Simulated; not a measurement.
# LaTiO3 (Pm-3m): following an unstable mode, part 2 of 3

Aim: this structure of LaTiO3 (Pm-3m) is to be tested for unstable modes, and one is followed downhill.

DFT PBEsol, scalar-relativistic, plane waves, PAW; PAW set soft_1.

So far, highest frequency on the path or at a solved wavevector (cm⁻¹): step 2 (response at finite wavevector) 766. Also lowest frequency on the path (cm⁻¹): step 2 -146.

## 3. The mode frozen in, largest atomic shift 0 Å

The mode followed lies at q = (-0.5, -0.5, -0.5) with frequency 145.6i cm⁻¹ and is 3-fold degenerate, the softest among the wavevectors solved. At small amplitude the distorted cell has space group no. 140 by a symmetry search on the positions. The undistorted cell that holds it gives the zero of energy on the same k mesh.

System of this step: LaTiO3. Symmetry: Pm-3m, No. 221, cubic system. Conventional cell: a = 3.906 Å, b = 3.906 Å, c = 3.906 Å, α = 90.00°, β = 90.00°, γ = 90.00°. Nearest to La lie 12 O at 2.76 Å. Ti has 6 O at 1.95 Å nearest. O has 2 Ti at 1.95 Å and 4 La at 2.76 Å nearest. Farther neighbours and most contacts between anions are not listed.

File input.yaml:

```yaml
crystal:
  lattice:
    - [3.9058191883, 3.9058191883, 0.0]
    - [3.9058191883, 0.0, 3.9058191883]
    - [3.9058191883, 0.0, -3.9058191883]
  atoms:
    - { symbol: La, position: [0.0, 0.0, 0.0] }
    - { symbol: La, position: [0.0, 0.5, 0.5] }
    - { symbol: Ti, position: [0.5, 0.25, 0.75] }
    - { symbol: Ti, position: [0.5, 0.75, 0.25] }
    - { symbol: O, position: [0.5, 0.0, 1.0] }
    - { symbol: O, position: [0.5, 0.5, 0.5] }
    - { symbol: O, position: [0.5, 0.5, 0.0] }
    - { symbol: O, position: [0.5, 0.0, 0.5] }
    - { symbol: O, position: [0.0, 0.0, 0.5] }
    - { symbol: O, position: [0.0, 0.5, 0.0] }
kpoints:
  mp_grid: { grid: [10, 10, 10] }
hamiltonian:
  xc: pbesol
  pseudopotentials: { kind: paw, paw: { folder: soft_1 }, xc_functional: pbe }
scf:
  occupations: { method: methfessel_paxton, width: 0.2 }
output:
  forces: true
  stress: true
  eigenvalues: true
```

Launch:

```
$ dft run input.yaml --threads 4 --pin off --max-ram 10240MiB --backend cpu --events-out ev --progress --plain --runs-dir out
```

Numbers of over 12 decimals in the logs are rounded to 6 here.

The program printed:

```text
[...]
Crystal: 10 atoms, lattice volume = 119.170 Å³
Basis set: ecut = 420 eV, 2277 PW (Γ), exchange–correlation on 80×80×80 points (8 copies of the dense FFT grid, shifted against one another)
Bands: 51, of which v1, the nominal top of the filled ones, is band 41 counted from 1 (40 counted from 0)
Symmetry: 96 space group operations
[...]
k-points: 47 of 1000
[...]
k-point 0: bands = [... 37 lower, 11.6289, 11.6289, 11.6289, 14.5265, 14.5265, 14.5265, 15.1209, 15.1209, ... 16 higher]
  k-point 1: bands = [... 37 lower, 11.5261, 11.5494, 11.5494, 14.6239, 14.6472, 14.6472, 15.2599, 15.2599, ... 16 higher]
  k-point 2: bands = [... 37 lower, 11.3480, 11.3480, 11.4230, 14.8871, 14.8880, 14.8880, 15.6568, 15.6568, ... 16 higher]
  k-point 46: bands = [... 37 lower, 10.7536, 10.7920, 11.1929, 15.3878, 15.9076, 16.1767, 16.1772, 16.1920, ... 16 higher]
[key lines of the parts left out:]
SCF converged after 9 iterations
Free energy (F): -20653.395055 eV
Fermi energy:    15.390001 eV
P = ⅓ Tr σ = 0.0248 GPa (0.248 kbar)
```

Wall time 3.6 s (4 threads of Intel Xeon 6975P-C (Granite Rapids), shared host); peak memory 0.72 GiB.

Numbers from this step:

```yaml
pressure: 0.02475 GPa
energy_from_the_undistorted_cell: 0 meV/atom
```

The run ends at a pressure of 0.02 GPa.

## 4. The mode frozen in, largest atomic shift 0.32 Å

The atoms are moved along the unstable eigenvector, the largest shift by 0.32 Å, with the cell fixed.

input.yaml, the sections that differ from step 3:

```yaml
crystal:
  lattice:
    - [3.9058191883, 3.9058191883, 0.0]
    - [3.9058191883, 0.0, 3.9058191883]
    - [3.9058191883, 0.0, -3.9058191883]
  atoms:
    - { symbol: La, position: [0.0, 0.0, 0.0] }
    - { symbol: La, position: [0.0, 0.5, 0.5] }
    - { symbol: Ti, position: [0.5, 0.25, 0.75] }
    - { symbol: Ti, position: [0.5, 0.75, 0.25] }
    - { symbol: O, position: [0.5, 0.0409645179, 1.0409645179] }
    - { symbol: O, position: [0.5, 0.4590354821, 0.4590354821] }
    - { symbol: O, position: [0.5, 0.5409645179, -0.0409645179] }
    - { symbol: O, position: [0.5, -0.0409645179, 0.5409645179] }
    - { symbol: O, position: [0.0, 0.0, 0.5] }
    - { symbol: O, position: [0.0, 0.5, 0.0] }
# kpoints, hamiltonian, scf, output: as in step 3
```

The program printed:

```text
[...]
Crystal: 10 atoms, lattice volume = 119.170 Å³
Basis set: ecut = 420 eV, 2277 PW (Γ), exchange–correlation on 80×80×80 points (8 copies of the dense FFT grid, shifted against one another)
Bands: 51, of which v1, the nominal top of the filled ones, is band 41 counted from 1 (40 counted from 0)
Symmetry: 16 space group operations
[...]
k-points: 102 of 1000
[...]
k-point 0: bands = [... 37 lower, 11.4316, 11.4316, 11.5519, 14.6548, 14.6548, 14.7060, 15.1467, 16.0128, ... 16 higher]
  k-point 1: bands = [... 37 lower, 11.3119, 11.3731, 11.4643, 14.7319, 14.7480, 14.8064, 15.2718, 16.0627, ... 16 higher]
  k-point 2: bands = [... 37 lower, 11.1148, 11.2158, 11.3286, 14.9466, 14.9489, 15.0439, 15.6345, 16.2029, ... 16 higher]
  k-point 101: bands = [... 37 lower, 11.1074, 11.1074, 11.2984, 14.8868, 16.1656, 16.1656, 16.3985, 16.4132, ... 16 higher]
[key lines of the parts left out:]
SCF converged after 10 iterations
Free energy (F): -20653.569886 eV
Fermi energy:    15.415930 eV
P = ⅓ Tr σ = 0.4968 GPa (4.968 kbar)
```

It took 7.2 s on 4 threads; peak memory 0.94 GiB.

This step gave:

| Property | Result |
| --- | --- |
| pressure | 0.4968 GPa |
| energy from the undistorted cell | -17.50 meV/atom |

The energy, extrapolated to zero smearing, is -17.50 meV/atom against the undistorted cell.

The run ends at a pressure of 0.50 GPa, with forces up to 0.10 eV/Å.

## 5. Energy along the mode, all amplitudes (two of the runs are shown above)

An imaginary frequency means negative curvature, so the energy should fall and then rise again as anharmonic terms take over.

This step gave:

```yaml
depth_at_the_lowest_point_sampled: 17.50 meV/atom
largest_atomic_shift_at_that_point: 0.32 Å
```

Energy from the parent against largest atomic shift:

```
largest atomic shift (Å)  energy from the parent (meV/atom)
                   0.000                                  0
                   0.040                             -0.399
                   0.080                              -1.59
                   0.140                              -4.77
                   0.220                              -10.8
                   0.320                              -17.5
                   0.450                              -13.8
                   0.600                               31.2
```

Displacement at unit largest shift by atom:

```
atom  x (Å)  y (Å)  z (Å)  size
 La1   0.00   0.00   0.00  0.00
 La2   0.00   0.00   0.00  0.00
 Ti3   0.00   0.00   0.00  0.00
 Ti4   0.00   0.00   0.00  0.00
  O5   1.00   0.00   0.00  1.00
  O6  -1.00   0.00   0.00  1.00
  O7   0.00   0.00   1.00  1.00
  O8   0.00   0.00  -1.00  1.00
  O9   0.00   0.00   0.00  0.00
 O10   0.00   0.00   0.00  0.00
```

The lowest of the steps tried is at 0.32 Å, 17.5 meV/atom below the parent; the bottom of the well need not coincide with a step.

## 6. Relaxing from the distorted cell

Starting from the lowest point found, all atoms and the cell are let go, so that strain and other modes of the same symmetry can join in.

input.yaml: that of step 4 with these lines changed.

```diff
@@ -27 +27,6 @@
   eigenvalues: true
+relax:
+  adjacent_minimum: "off"
+  f_tol: 0.002
+  max_steps: 120
+  cell: { stress_tol: 0.03 }
```

The program printed:

```text
[...]
Crystal: 10 atoms, lattice volume = 119.170 Å³
Basis set: ecut = 420 eV, 2277 PW (Γ), exchange–correlation on 80×80×80 points (8 copies of the dense FFT grid, shifted against one another)
Bands: 51, of which v1, the nominal top of the filled ones, is band 41 counted from 1 (40 counted from 0)
Symmetry: 16 space group operations
[...]
k-points: 102 of 1000
[...]
SCF iter   1: F=—  HF=-20653.963540 eV  |F-HF|=—  |Δ(HF+E_count)|=         —  Δρ=6.39e-2  dr2=4.28e0  ethr=3.10e-3  ⟨swp⟩=4.5  Hψ=35552  notcnv=0
[...]
SCF iter  10: F=-20653.569886 eV  HF=-20653.569886 eV  |F-HF|=4.28e-8  |Δ(HF+E_count)|=   4.98e-8  S|Δr|=    0.00e0  Δρ=5.92e-6  dr2=5.78e-8  ethr=1.22e-10  ⟨swp⟩=10.4  Hψ=26114  notcnv=0
SCF 1 converged in 10 iterations: F = -20653.569886 eV  dr2 = 5.78e-8
[...]
relax step   1: F+E_penalty+E_count = -20653.56988578 eV  Δ(F+E_penalty+E_count) = +0.000e0 eV  max|allowed force component| = 1.049e-1 eV/Å  Δτ_max = 0.0000 Å  P = +0.497 GPa  Ω = 119.170 Å³  (10 SCF iters, dr2 threshold 1.00e-7 eV, accepted)
Crystal: 10 atoms, lattice volume = 119.116 Å³
Basis set: ecut = 420 eV, 2309 PW (Γ), exchange–correlation on 80×80×80 points (8 copies of the dense FFT grid, shifted against one another)
Bands: 61, of which v1, the nominal top of the filled ones, is band 41 counted from 1 (40 counted from 0)
[...]
iter 1 solved again at ethr=5.85e-6 eV; its pass at ethr=3.10e-3 eV (dr2=4.80e-3 eV) is discarded
[...]
SCF iter   5: F=-20653.595291 eV  HF=-20653.595291 eV  |F-HF|=9.63e-8  |Δ(HF+E_count)|=   7.00e-7  S|Δr|=    0.00e0  Δρ=1.97e-5  dr2=3.30e-7  ethr=1.22e-9  ⟨swp⟩=8.2  Hψ=30612  notcnv=0
SCF 2 converged in 5 iterations: F = -20653.595291 eV  dr2 = 3.30e-7
[...]
relax step   2: F+E_penalty+E_count = -20653.59529074 eV  Δ(F+E_penalty+E_count) = -2.540e-2 eV  max|allowed force component| = 7.974e-2 eV/Å  Δτ_max = 0.0255 Å  P = +0.465 GPa  Ω = 119.116 Å³  energy of the carried Pulay correction = +1.288e-4 eV  (5 SCF iters, dr2 threshold 1.00e-6 eV, accepted)
Crystal: 10 atoms, lattice volume = 119.572 Å³
Basis set: ecut = 420 eV, 2333 PW (Γ), exchange–correlation on 80×80×80 points (8 copies of the dense FFT grid, shifted against one another)
[...]
SCF iter   6: F=-20653.610189 eV  HF=-20653.610189 eV  |F-HF|=5.93e-9  |Δ(HF+E_count)|=   1.04e-7  S|Δr|=    0.00e0  Δρ=8.10e-6  dr2=5.27e-8  ethr=1.22e-9  ⟨swp⟩=7.2  Hψ=28252  notcnv=0
SCF 3 converged in 6 iterations: F = -20653.610189 eV  dr2 = 5.27e-8
relax step   3: F+E_penalty+E_count = -20653.61018941 eV  Δ(F+E_penalty+E_count) = -1.490e-2 eV  max|allowed force component| = 2.941e-2 eV/Å  Δτ_max = 0.0564 Å  P = -0.463 GPa  Ω = 119.572 Å³  energy of the carried Pulay correction = -9.683e-4 eV  (6 SCF iters, dr2 threshold 1.00e-6 eV, accepted)
[...]
relax step   4: F+E_penalty+E_count = -20653.61207756 eV  Δ(F+E_penalty+E_count) = -1.888e-3 eV  max|allowed force component| = 5.717e-3 eV/Å  Δτ_max = 0.0083 Å  P = +0.421 GPa  Ω = 119.049 Å³  energy of the carried Pulay correction = +2.922e-4 eV  (5 SCF iters, dr2 threshold 6.22e-7 eV, accepted)
[...]
relax step   5: F+E_penalty+E_count = -20653.61171782 eV  Δ(F+E_penalty+E_count) = +3.597e-4 eV  max|allowed force component| = 6.438e-3 eV/Å  Δτ_max = 0.0030 Å  P = -0.059 GPa  Ω = 119.318 Å³  energy of the carried Pulay correction = -3.569e-4 eV  (4 SCF iters, dr2 threshold 5.99e-7 eV, accepted)
[...]
relax step   6: F+E_penalty+E_count = -20653.61182964 eV  Δ(F+E_penalty+E_count) = -1.118e-4 eV  max|allowed force component| = 2.042e-4 eV/Å  Δτ_max = 0.0015 Å  P = +0.000 GPa  Ω = 119.290 Å³  energy of the carried Pulay correction = -2.904e-4 eV  (4 SCF iters, dr2 threshold 6.96e-8 eV, accepted)
[...]
relax step   7: F+E_penalty+E_count = -20653.61289816 eV  Δ(F+E_penalty+E_count) = -1.069e-3 eV  max|allowed force component| = 1.994e-5 eV/Å  Δτ_max = 0.0000 Å  P = +0.018 GPa  Ω = 119.290 Å³  stress off target by 1.08e-1 GPa  SCF on the basis re-selected at this cell (its energy is not comparable with the rows above)  (6 SCF iters)
[...]
relax step   8: F+E_penalty+E_count = -20653.61291166 eV  Δ(F+E_penalty+E_count) = -1.350e-5 eV  max|allowed force component| = 4.320e-5 eV/Å  Δτ_max = 0.0007 Å  P = +0.000 GPa  Ω = 119.295 Å³  energy of the carried Pulay correction = -9.218e-6 eV  (5 SCF iters, dr2 threshold 2.94e-8 eV, accepted)
[...]
SCF iter   1: F=—  HF=-20653.612924 eV  |F-HF|=—  |Δ(HF+E_count)|=         —  Δρ=3.08e-6  dr2=4.77e-9  ethr=6.05e-8  ⟨swp⟩=4.2  Hψ=42568  notcnv=0
eigensolver tolerance schedule: the retry pair's looser diagonalisation over-reported the residual by 10401.02 of it (diagonalisation noise at 0.25 of the residual, at the tolerance the schedule requests for it); recorded, not acted on — ethr = c·dr2/N_el stays at c = 1.0e-1
[...]
SCF iter   2: F=—  HF=-20653.612918 eV  |F-HF|=—  |Δ(HF+E_count)|=   6.53e-6  S|Δr|=    0.00e0  Δρ=1.81e-6  dr2=2.47e-9  ethr=5.81e-12  ⟨swp⟩=3.2  Hψ=14255  notcnv=0
[...]
SCF iter   5: F=-20653.612918 eV  HF=-20653.612918 eV  |F-HF|=0.00e0  |Δ(HF+E_count)|=  4.37e-11  S|Δr|=    0.00e0  Δρ=8.62e-8  dr2=8.47e-12  ethr=1.00e-12  ⟨swp⟩=4.1  Hψ=22525  notcnv=0
SCF 9 converged in 5 iterations: F = -20653.612918 eV  dr2 = 8.47e-12
relax step   9: F+E_penalty+E_count = -20653.61291785 eV  Δ(F+E_penalty+E_count) = -6.196e-6 eV  max|allowed force component| = 4.426e-5 eV/Å  Δτ_max = 0.0000 Å  P = +0.000 GPa  Ω = 119.295 Å³  stress off target by 4.36e-3 GPa  SCF on the basis re-selected at this cell (its energy is not comparable with the rows above)  (5 SCF iters)
[...]
SCF converged after 5 iterations
[...]
Free energy (F): -20653.612918 eV
[...]
Internal energy: -20653.613363 eV  (E = F + TS)
E sigma→0 (E₀):  -20653.613029 eV
Entropy (-TS):   0.000445 eV (0.044 meV/atom)
Fermi energy:    15.347059 eV
[...]
--- Forces (eV/Å), atoms counted from 1 ---
  atom   1  La     0.00000000     0.00000000     0.00000000
  atom   2  La     0.00000000     0.00000000     0.00000000
  atom   3  Ti     0.00000000    -0.00000000     0.00000000
  atom   4  Ti     0.00000000     0.00000000    -0.00000000
  atom   5  O      0.00004426     0.00000000     0.00000000
  atom   6  O     -0.00004426     0.00000000     0.00000000
  atom   7  O      0.00000000     0.00000000     0.00004426
  atom   8  O      0.00000000     0.00000000    -0.00004426
  atom   9  O      0.00000000     0.00000000     0.00000000
  atom  10  O      0.00000000     0.00000000    -0.00000000
  max |Σ_I F_I| component: 3.47e-18 eV/Å
--- Stress (GPa, compression-positive) ---
       -0.001436       0.000000       0.000000
        0.000000       0.004364       0.000000
        0.000000       0.000000      -0.001436
  P = ⅓ Tr σ = 0.0005 GPa (0.005 kbar)
--- Band table (eV; the first three rows and the last of 102) ---
  k-point 0: bands = [... 37 lower, 11.3774, 11.3774, 11.4792, 14.6071, 14.6071, 14.7782, 15.0022, 16.2641, ... 16 higher]
  k-point 1: bands = [... 37 lower, 11.2416, 11.3235, 11.3965, 14.6763, 14.6900, 14.8722, 15.1240, 16.2783, ... 16 higher]
  k-point 2: bands = [... 37 lower, 10.9811, 11.1857, 11.2727, 14.8695, 14.8771, 15.0989, 15.4831, 16.2854, ... 16 higher]
  k-point 101: bands = [... 37 lower, 11.1504, 11.1504, 11.2144, 14.9121, 15.9697, 15.9697, 16.2778, 16.4734, ... 16 higher]
--- Relaxed structure (7 steps of the walk, 7 accepted, 2 SCFs on fresh bases) ---
  F+E_penalty+E_count = -20653.61291785 eV   max|allowed force component| = 4.426e-5 eV/Å   (the final SCF, on the basis selected at the relaxed cell)
  cell:  # Å, volume = 119.2947 Å³
    - [3.874295, 3.973798, 0.0]
    - [3.874295, 0.0, 3.874295]
    - [3.874295, 0.0, -3.874295]
  atoms:
    - { symbol: La, position: [0, 0, 0] }
    - { symbol: La, position: [0, 0.5, 0.5] }
    - { symbol: Ti, position: [0.5, 0.25, 0.75] }
    - { symbol: Ti, position: [0.5, 0.75, 0.25] }
    - { symbol: O, position: [0.5, 0.050284, 1.050284] }
    - { symbol: O, position: [0.5, 0.449716, 0.449716] }
    - { symbol: O, position: [0.5, 0.550284, -0.050284] }
    - { symbol: O, position: [0.5, -0.050284, 0.550284] }
    - { symbol: O, position: [0, 0.0, 0.5] }
    - { symbol: O, position: [0, 0.5, 0.0] }
```

The job ended after 50 s (4 threads; peak memory 0.97 GiB).

The steps of the relaxation:

```
step  energy less that of the first step (eV)  largest force component (eV/Å)  pressure (GPa)  volume (Å³)
   1                                   0.0000                          0.1049            0.50       119.17
   2                                  -0.0254                          0.0797            0.46       119.12
   3                                  -0.0403                          0.0294           -0.46       119.57
   4                                  -0.0422                          0.0057            0.42       119.05
   5                                  -0.0418                          0.0064           -0.06       119.32
   6                                  -0.0419                          0.0002            0.00       119.29
  7*                                  -0.0430                          0.0000            0.02       119.29
   8                                  -0.0430                          0.0000            0.00       119.29
  9*                                  -0.0430                          0.0000            0.00       119.29
```

Relaxation steps marked * repeat the geometry before them on a plane-wave basis chosen anew for their cell, so energy and pressure can jump there.

The run keeps the 16 symmetry operations that it works with, so distortions that break them were not tested.

```
conventional cell, symmetrised  before  after  change
                         a (Å)   5.524  5.479  -0.8 %
                         b (Å)   5.524  5.479  -0.8 %
                         c (Å)   7.812  7.948  +1.7 %
              volume (Å³/atom)   11.92  11.93  +0.1 %
```

The atoms that moved most (Å, as changes of fractional coordinates times the final cell):

```
atom      dx     dy      dz  length
  O5   0.072  0.000   0.000   0.072
  O6  -0.072  0.000   0.000   0.072
  O7   0.000  0.000   0.072   0.072
  O8   0.000  0.000  -0.072   0.072
```

The relaxed structure:

```cif
data_structure
_symmetry_space_group_name_H-M 'P 1'
_symmetry_Int_Tables_number 1
_cell_length_a 5.5499
_cell_length_b 5.4791
_cell_length_c 5.4791
_cell_angle_alpha 90.000
_cell_angle_beta 60.421
_cell_angle_gamma 60.421
_cell_volume 119.29
loop_
_atom_site_label
_atom_site_type_symbol
_atom_site_fract_x
_atom_site_fract_y
_atom_site_fract_z
_atom_site_occupancy
La1 La 0.00000 0.00000 0.00000 1
La2 La 0.00000 0.50000 0.50000 1
Ti3 Ti 0.50000 0.25000 0.75000 1
Ti4 Ti 0.50000 0.75000 0.25000 1
O5 O 0.50000 0.05028 0.05028 1
O6 O 0.50000 0.44972 0.44972 1
O7 O 0.50000 0.55028 0.94972 1
O8 O 0.50000 0.94972 0.55028 1
O9 O 0.00000 0.00000 0.50000 1
O10 O 0.00000 0.50000 0.00000 1
```

This step gave:

- pressure: 4.98e-4 GPa
- volume per atom: 11.93 Å³

The distorted start has space group I4/mcm; the relaxation ends in I4/mcm.

## 7. The new phase in its own primitive cell

The relaxed structure is symmetrised, reduced to its primitive cell and relaxed tightly, as its phonons need.

input.yaml, the sections that differ from step 6:

```yaml
crystal:
  lattice:
    - [-2.7395403008, 2.7395403008, 3.9737979786]
    - [2.7395403008, -2.7395403008, 3.9737979786]
    - [2.7395403008, 2.7395403008, -3.9737979786]
  atoms:
    - { symbol: La, position: [0.75, 0.25, 0.5] }
    - { symbol: La, position: [0.25, 0.75, 0.5] }
    - { symbol: Ti, position: [0.0, 0.0, 0.0] }
    - { symbol: Ti, position: [0.5, 0.5, 0.0] }
    - { symbol: O, position: [0.6997162013, 0.1997162013, 0.8994324027] }
    - { symbol: O, position: [0.3002837987, 0.8002837987, 0.1005675973] }
    - { symbol: O, position: [0.8002837987, 0.6997162013, 0.5] }
    - { symbol: O, position: [0.1997162013, 0.3002837987, 0.5] }
    - { symbol: O, position: [0.25, 0.25, 0.0] }
    - { symbol: O, position: [0.75, 0.75, 0.0] }
relax:
  adjacent_minimum: "off"
  f_tol: 0.001
  max_steps: 60
  cell: { stress_tol: 0.01 }
# kpoints, hamiltonian, scf, output: as in step 6
```

The program printed:

```text
[...]
Crystal: 10 atoms, lattice volume = 119.295 Å³
Basis set: ecut = 420 eV, 2317 PW (Γ), exchange–correlation on 80×80×80 points (8 copies of the dense FFT grid, shifted against one another)
Bands: 51, of which v1, the nominal top of the filled ones, is band 41 counted from 1 (40 counted from 0)
Symmetry: 16 space group operations
[...]
k-points: 102 of 1000
[...]
- { symbol: Ti, position: [0.0, 0.0, 0.0] }
    - { symbol: Ti, position: [0.500000, 0.500000, 0.0] }
    - { symbol: O, position: [0.699716201325, 0.199716201325, 0.89943240265] }
    - { symbol: O, position: [0.300284, 0.800284, 0.100568] }
    - { symbol: O, position: [0.800284, 0.699716, 0.5] }
    - { symbol: O, position: [0.199716201325, 0.300283798675, 0.5] }
    - { symbol: O, position: [0.250000, 0.250000, 0.0] }
    - { symbol: O, position: [0.750000, 0.750000, 0.0] }
[key lines of the parts left out:]
SCF converged after 6 iterations
Free energy (F): -20653.612918 eV
Fermi energy:    15.347060 eV
P = ⅓ Tr σ = 0.0005 GPa (0.005 kbar)
```

Elapsed: 14 s, on 4 threads; peak memory 0.96 GiB; 52 s of CPU time.

Little changed from the start: no atom moved by 0.005 Å and no cell edge by 0.1 %.

This step gave:

* pressure: 5.00e-4 GPa

The largest force component left is 0.032 meV/Å and the pressure is 0.000 GPa, within the tolerances set. The cell now holds 11.93 Å³/atom.

(Part 2 of 3 ends here.)

[Logs are printed without paths, hosts, clocks, repeated set-up lines and the standing remarks that a program may print on its own settings, such as how far it seeks lower states.]

[Hosts, paths, dates, database ids (printed as entryN), source tags and the programs' standing remarks are cut or masked in the printed files.]
